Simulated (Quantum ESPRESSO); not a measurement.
# How volume moves the moments of CrAgSe2

How does volume change the magnetic state of CrAgSe2?

Calculated with Quantum ESPRESSO 7.5; PBE with U = 3.5 eV on Cr d (ortho-atomic projectors); plane waves with GBRV 1.5 PBE potentials, no spin-orbit coupling.

### 1. Set-up

It takes space group R3m (No. 160, trigonal). Conventional cell: a = 3.682 Å, b = 3.682 Å, c = 21.230 Å, α = 90.00°, β = 90.00°, γ = 120.00°. Cr has 6 Se at 2.46 to 2.59 Å nearest. Nearest to Ag lie 4 Se at 2.46 to 2.85 Å. Nearest to Se lie 1 Ag at 2.46 Å and 3 Cr at 2.59 Å. Se has 3 Cr at 2.46 Å and 3 Ag at 2.85 Å nearest. Farther neighbours and most contacts between anions are not listed.

The cell comes from the Crystallography Open Database.

### 2. Volume 0.92, ferro +

All lengths scale alike; the factor is that of the volume. Atoms keep their fractional places. Seeded atoms are those given a starting moment.

The input, pw.in:

```
&CONTROL
  calculation = 'scf'
  prefix = 'pwscf'
  outdir = './tmp'
  pseudo_dir = './pseudo'
  disk_io = 'nowf'
  tprnfor = .true.
  tstress = .true.
/
&SYSTEM
  ibrav = 0
  celldm(1) = 8
  nat = 4
  ntyp = 3
  ecutwfc = 40
  ecutrho = 280
  nbnd = 33
  occupations = 'smearing'
  smearing = 'fd'
  degauss = 0.00367493
  nspin = 2
  starting_magnetization(1) = 0.2143
  starting_magnetization(2) = 0
  starting_magnetization(3) = 0
/
&ELECTRONS
  conv_thr = 8d-09
  electron_maxstep = 150
  mixing_beta = 0.3
/
ATOMIC_SPECIES
Cr     51.9961 cr_pbe_v1.5.uspp.F.UPF
Ag    107.8682 ag_pbe_v1.4.uspp.F.UPF
Se     78.9710 se_pbe_v1.uspp.F.UPF
CELL_PARAMETERS alat
   0.4229528389022    0.2441919354000    1.6257991616753
  -0.4229528389022    0.2441919354000    1.6257991616753
   0.0000000000000   -0.4883838708001    1.6257991616753
ATOMIC_POSITIONS crystal
Cr      0.0000000000    0.0000000000    0.0000000000
Ag      0.1480000000    0.1480000000    0.1480000000
Se      0.2640000000    0.2640000000    0.2640000000
Se      0.7250000000    0.7250000000    0.7250000000
K_POINTS automatic
8 8 8 0 0 0
HUBBARD {ortho-atomic}
U Cr-3d 3.5000
```

Launch:

```sh
OMP_NUM_THREADS=1 mpirun -n 4 pw.x -nk 4 -in pw.in > pw.out
```

Log:

```text
Program PWSCF v.7.5 starts

     Message from routine setup:
     using ibrav=0 with symmetry is DISCOURAGED, use correct ibrav instead

     K-points division:     npool     =       4
     Subspace diagonalization in iterative solution of the eigenvalue problem:

     bravais-lattice index     =            0
     lattice parameter (alat)  =       8.0000  a.u.
     unit-cell volume          =     515.8357 (a.u.)^3
     number of atoms/cell      =            4
     number of atomic types    =            3
     number of electrons       =        45.00
     number of Kohn-Sham states=           33
     kinetic-energy cutoff     =      40.0000  Ry
     charge density cutoff     =     280.0000  Ry
     scf convergence threshold =      8.0E-09
     mixing beta               =       0.3000
     number of iterations used =            8  plain     mixing
     Exchange-correlation= SLA  PW   PBE  PBE
                           (   1   4   3   4   0   0   0)
     Hubbard projectors: ortho-atomic
     Hubbard parameters of DFT+U (Dudarev formulation) in eV:
     U(Cr-3d) =  3.5000

     Internal variables: lda_plus_u =T, lda_plus_u_kind = 0

     Internal variables: orbital_resolved =F, hub_pot_fix =F, apply_U = F

     celldm(1)=   8.000000  celldm(2)=   0.000000  celldm(3)=   0.000000
     celldm(4)=   0.000000  celldm(5)=   0.000000  celldm(6)=   0.000000

     crystal axes: (cart. coord. in units of alat)
               a(1) = (   0.422953   0.244192   1.625799 )
               a(2) = (  -0.422953   0.244192   1.625799 )
               a(3) = (   0.000000  -0.488384   1.625799 )

     reciprocal axes: (cart. coord. in units 2 pi/alat)
               b(1) = (  1.182165  0.682523  0.205027 )
               b(2) = ( -1.182165  0.682523  0.205027 )
               b(3) = ( -0.000000 -1.365046  0.205027 )

     PseudoPot. # 1 for Cr read from file:
     cr_pbe_v1.5.uspp.F.UPF
     Pseudo is Ultrasoft + core correction, Zval = 14.0

     PseudoPot. # 2 for Ag read from file:
     ag_pbe_v1.4.uspp.F.UPF
     Pseudo is Ultrasoft + core correction, Zval = 19.0

     PseudoPot. # 3 for Se read from file:
     se_pbe_v1.uspp.F.UPF
     Pseudo is Ultrasoft + core correction, Zval =  6.0

     atomic species   valence    mass     pseudopotential
     Cr               14.00    51.99610     Cr( 1.00)
     Ag               19.00   107.86820     Ag( 1.00)
     Se                6.00    78.97100     Se( 1.00)

     Starting magnetic structure
     atomic species   magnetization
     Cr              0.214
     Ag              0.000
     Se              0.000

      6 Sym. Ops. (no inversion) found

   Cartesian axes

     site n.     atom                  positions (alat units)
         1        Cr     tau(   1) = (   0.0000000   0.0000000   0.0000000  )
         2        Ag     tau(   2) = (  -0.0000000  -0.0000000   0.7218548  )
         3        Se     tau(   3) = (  -0.0000000  -0.0000000   1.2876329  )
         4        Se     tau(   4) = (  -0.0000000  -0.0000000   3.5361132  )

     number of k points=    65  Fermi-Dirac smearing, width (Ry)=  0.0037
                       cart. coord. in units 2pi/alat
        k(    1) = (   0.0000000   0.0000000   0.0000000), wk =   0.0019531
        k(    2) = (  -0.0000000  -0.1706308   0.0256284), wk =   0.0117188
        k(    3) = (  -0.0000000  -0.3412616   0.0512568), wk =   0.0117188
        k(    4) = (  -0.0000000  -0.5118924   0.0768853), wk =   0.0117188
        k(    5) = (   0.0000000   0.6825232  -0.1025137), wk =   0.0058594
        [... 60 further k-points ...]

     Dense  grid:    40743 G-vectors     FFT dimensions: (  75,  75,  75)

     Smooth grid:    17699 G-vectors     FFT dimensions: (  60,  60,  60)

     Check: negative core charge=   -0.000002
     Generating pointlists ...
     new r_m :   0.2332 (alat units)  1.8652 (a.u.) for type    1
     new r_m :   0.2334 (alat units)  1.8671 (a.u.) for type    2
     new r_m :   0.2332 (alat units)  1.8652 (a.u.) for type    3

     Initial potential from superposition of free atoms

     starting charge      43.4998, renormalised to      45.0000

     negative rho (up, down):  8.335E-04 5.341E-04

     STARTING HUBBARD OCCUPATIONS:

     =================== HUBBARD OCCUPATIONS ===================
     ------------------------ ATOM    1 ------------------------
     Tr[ns(  1)] (up, down, total) =   3.40000  0.00000  3.40000
     Atomic magnetic moment for atom   1 =   3.40000
     [... lines left out ...]
     Number of occupied Hubbard levels =    3.4000

     Atomic wfc used for Hubbard projectors are orthogonalized

     Starting wfcs are   31 randomized atomic wfcs +    2 random wfcs

     Self-consistent Calculation

     iteration #  1     ecut=    40.00 Ry     beta= 0.30
     Davidson diagonalization with overlap
     ethr =  1.00E-02,  avg # of iterations =  5.0

     =================== HUBBARD OCCUPATIONS ===================
     ------------------------ ATOM    1 ------------------------
     Tr[ns(  1)] (up, down, total) =   4.82162  3.69140  8.51302
     Atomic magnetic moment for atom   1 =   1.13022
     [... lines left out ...]
     Number of occupied Hubbard levels =    8.5130

     negative rho (up, down):  8.626E-05 2.057E-04

     total energy              =    -537.04675004 Ry
     estimated scf accuracy    <      48.40281176 Ry

     total magnetization       =     1.07 Bohr mag/cell
     absolute magnetization    =     1.67 Bohr mag/cell

     iteration #  2     ecut=    40.00 Ry     beta= 0.30
     Davidson diagonalization with overlap
     ethr =  1.00E-02,  avg # of iterations =  3.8

     negative rho (up, down):  1.385E-04 5.201E-04

     total energy              =    -554.73135097 Ry
     estimated scf accuracy    <      86.04118413 Ry

     total magnetization       =     0.06 Bohr mag/cell
     absolute magnetization    =     0.13 Bohr mag/cell

     [... further iterations left out ...]

     iteration # 17     ecut=    40.00 Ry     beta= 0.30
     Davidson diagonalization with overlap
     ethr =  1.90E-10,  avg # of iterations =  2.5

     negative rho (up, down):  0.000E+00 4.217E-03

     total energy              =    -558.24414290 Ry
     estimated scf accuracy    <       0.00000002 Ry

     total magnetization       =     3.00 Bohr mag/cell
     absolute magnetization    =     3.76 Bohr mag/cell

     iteration # 18     ecut=    40.00 Ry     beta= 0.30
     Davidson diagonalization with overlap
     ethr =  5.52E-11,  avg # of iterations =  2.4

     negative rho (up, down):  0.000E+00 4.218E-03

     Magnetic moment per site  (integrated on atomic sphere of radius R)
     atom   1 (R=0.233)  charge= 11.9501  magn=  2.9532
     atom   2 (R=0.233)  charge= 16.5319  magn= -0.0171
     atom   3 (R=0.233)  charge=  3.4998  magn= -0.1396
     atom   4 (R=0.233)  charge=  3.5513  magn= -0.0885

     End of self-consistent calculation

     =================== HUBBARD OCCUPATIONS ===================
     ------------------------ ATOM    1 ------------------------
     Tr[ns(  1)] (up, down, total) =   3.93126  0.58006  4.51133
     Atomic magnetic moment for atom   1 =   3.35120
     [... lines left out ...]
     Number of occupied Hubbard levels =    4.5113

     Number of k-points >= 100: set verbosity='high' to print the bands.

     the Fermi energy is    11.1392 ev

!    total energy              =    -558.24414293 Ry
     estimated scf accuracy    <          7.4E-09 Ry
     smearing contrib. (-TS)   =      -0.00010541 Ry
     internal energy E=F+TS    =    -558.24403752 Ry

     The total energy is F=E-TS. E is the sum of the following terms:
     one-electron contribution =    -295.12802099 Ry
     hartree contribution      =     165.06373194 Ry
     xc contribution           =    -111.32038139 Ry
     ewald contribution        =    -316.99669476 Ry
     Hubbard energy            =       0.13732768 Ry

     total magnetization       =     3.00 Bohr mag/cell
     absolute magnetization    =     3.77 Bohr mag/cell

     convergence has been achieved in  18 iterations

     negative rho (up, down):  0.000E+00 4.218E-03

     Forces acting on atoms (cartesian axes, Ry/au):

     atom    1 type  1   force =    -0.00000000    0.00000000   -0.08773203
     atom    2 type  2   force =     0.00000000    0.00000000   -0.02380242
     atom    3 type  3   force =    -0.00000000    0.00000000    0.02820944
     atom    4 type  3   force =     0.00000000   -0.00000000    0.08332501

     Total force =     0.126500     Total SCF correction =     0.000188

     Computing stress (Cartesian axis) and pressure

     negative rho (up, down):  0.000E+00 4.218E-03
          total   stress  (Ry/bohr**3)                   (kbar)     P=      135.92
   0.00087920  -0.00000000   0.00000000          129.33       -0.00        0.00
   0.00000000   0.00087920   0.00000000            0.00      129.33        0.00
   0.00000000   0.00000000   0.00101346            0.00        0.00      149.09

=------------------------------------------------------------------------------=
   JOB DONE.
=------------------------------------------------------------------------------=
```

The job ended after 2.4 min (4 MPI ranks of Intel Xeon 6975P-C (Granite Rapids), shared host; peak memory 0.72 GiB).

Spin moment in the atom's sphere by atom:

| atom | spin moment in the atom's sphere (μB) |
| --- | --- |
| Cr1 | 2.95 |
| Ag2 | -0.02 |
| Se3 | -0.14 |
| Se4 | -0.09 |

Numbers from this step:

```
smearing term TS       : 0.001434 eV
pressure               : 13.59 GPa
magnetization          : 3.001 μB
absolute magnetization : 3.765 μB
final state            : ferromagnetic
```

### 3. Volume 0.92, antiferro q=(0,0,1/2) +-

The wavevector q is in fractions of the reciprocal vectors of the crystal's primitive cell, as the cells of these inputs are built from it; moments change sign between cells as cos(2π q·R).

The input, pw.in:

```
&CONTROL
  calculation = 'scf'
  prefix = 'pwscf'
  outdir = './tmp'
  pseudo_dir = './pseudo'
  disk_io = 'nowf'
  tprnfor = .true.
  tstress = .true.
/
&SYSTEM
  ibrav = 0
  celldm(1) = 8
  nat = 8
  ntyp = 4
  ecutwfc = 40
  ecutrho = 280
  nbnd = 58
  occupations = 'smearing'
  smearing = 'fd'
  degauss = 0.00367493
  nspin = 2
  starting_magnetization(1) = 0.2143
  starting_magnetization(2) = -0.2143
  starting_magnetization(3) = 0
  starting_magnetization(4) = 0
/
&ELECTRONS
  conv_thr = 1.6d-08
  electron_maxstep = 150
  mixing_beta = 0.3
/
ATOMIC_SPECIES
Cr1    51.9961 cr_pbe_v1.5.uspp.F.UPF
Cr2    51.9961 cr_pbe_v1.5.uspp.F.UPF
Ag    107.8682 ag_pbe_v1.4.uspp.F.UPF
Se     78.9710 se_pbe_v1.uspp.F.UPF
CELL_PARAMETERS alat
   0.4229528389022    0.2441919354000    1.6257991616753
  -0.4229528389022    0.2441919354000    1.6257991616753
   0.0000000000000   -0.9767677415978    3.2515983233505
ATOMIC_POSITIONS crystal
Cr1     0.0000000000    0.0000000000    0.0000000000
Cr2     0.0000000000    0.0000000000    0.5000000000
Ag      0.1480000000    0.1480000000    0.0740000000
Ag      0.1480000000    0.1480000000    0.5740000000
Se      0.2640000000    0.2640000000    0.1320000000
Se      0.2640000000    0.2640000000    0.6320000000
Se      0.7250000000    0.7250000000    0.3625000000
Se      0.7250000000    0.7250000000    0.8625000000
K_POINTS automatic
8 8 4 0 0 0
HUBBARD {ortho-atomic}
U Cr1-3d 3.5000
U Cr2-3d 3.5000
```

Log:

```text
     [... lines left out ...]
Program PWSCF v.7.5 starts
     [... lines left out ...]
     number of atoms/cell      =            8
     [... lines left out ...]
     number of electrons       =        90.00
     number of Kohn-Sham states=           58
     kinetic-energy cutoff     =      40.0000  Ry
     charge density cutoff     =     280.0000  Ry
     scf convergence threshold =      1.6E-08
     [... lines left out ...]
      2 Sym. Ops. (no inversion) found
     [... lines left out ...]
     number of k points=    78  Fermi-Dirac smearing, width (Ry)=  0.0037
     [... lines left out ...]
     iteration # 20     ecut=    40.00 Ry     beta= 0.30
     [... lines left out ...]
     Magnetic moment per site  (integrated on atomic sphere of radius R)
     atom   1 (R=0.233)  charge= 11.9459  magn=  2.8875
     atom   2 (R=0.233)  charge= 11.9458  magn= -2.8875
     atom   3 (R=0.233)  charge= 16.5320  magn=  0.0013
     atom   4 (R=0.233)  charge= 16.5320  magn= -0.0013
     atom   5 (R=0.233)  charge=  3.4998  magn= -0.0415
     atom   6 (R=0.233)  charge=  3.4998  magn=  0.0415
     atom   7 (R=0.233)  charge=  3.5535  magn=  0.0270
     atom   8 (R=0.233)  charge=  3.5535  magn= -0.0270
     [... lines left out ...]
     Tr[ns(  1)] (up, down, total) =   3.90049  0.60803  4.50852
     [... lines left out ...]
     Tr[ns(  2)] (up, down, total) =   0.60801  3.90047  4.50848
     [... lines left out ...]
     the Fermi energy is    11.2061 ev
!    total energy              =   -1116.48053756 Ry
     estimated scf accuracy    <       0.00000001 Ry
     smearing contrib. (-TS)   =      -0.00005570 Ry
     [... lines left out ...]
     total magnetization       =     0.00 Bohr mag/cell
     absolute magnetization    =     7.19 Bohr mag/cell
     convergence has been achieved in  20 iterations
     [... lines left out ...]
     Total force =     0.181821     Total SCF correction =     0.000085
     [... lines left out ...]
          total   stress  (Ry/bohr**3)                   (kbar)     P=      135.06
     [... lines left out ...]
```

Wall time 15 min (4 MPI ranks); peak memory 2.1 GiB; 59 min of CPU time.

Spin moment in the atom's sphere by atom:

| atom | spin moment in the atom's sphere (μB) |
| --- | --- |
| Cr1 | 2.89 |
| Cr2 | -2.89 |
| Ag3 | 0.00 |
| Ag4 | 0.00 |
| Se5 | -0.04 |
| Se6 | 0.04 |
| Se7 | 0.03 |
| Se8 | -0.03 |

This step gave:

```
smearing term TS       : 7.58e-4 eV
pressure               : 13.51 GPa
magnetization          : 0 μB
absolute magnetization : 7.185 μB
final state            : antiferromagnetic
```

(Continued in part 2 of 2.)

[Logs and program files are shortened in this print: banners, set-up blocks, solver, clock and traceback lines can be left out without a mark of their own.]

[Logs are printed without paths, hosts, clocks, repeated set-up lines and the standing remarks that a program may print on its own settings, such as how far it seeks lower states.]

[Hosts, paths, dates, database ids (printed as entryN), source tags and the programs' standing remarks are cut or masked in the printed files.]

[Where a cell is said to come from a database of computed structures, the database is the Materials Project.]
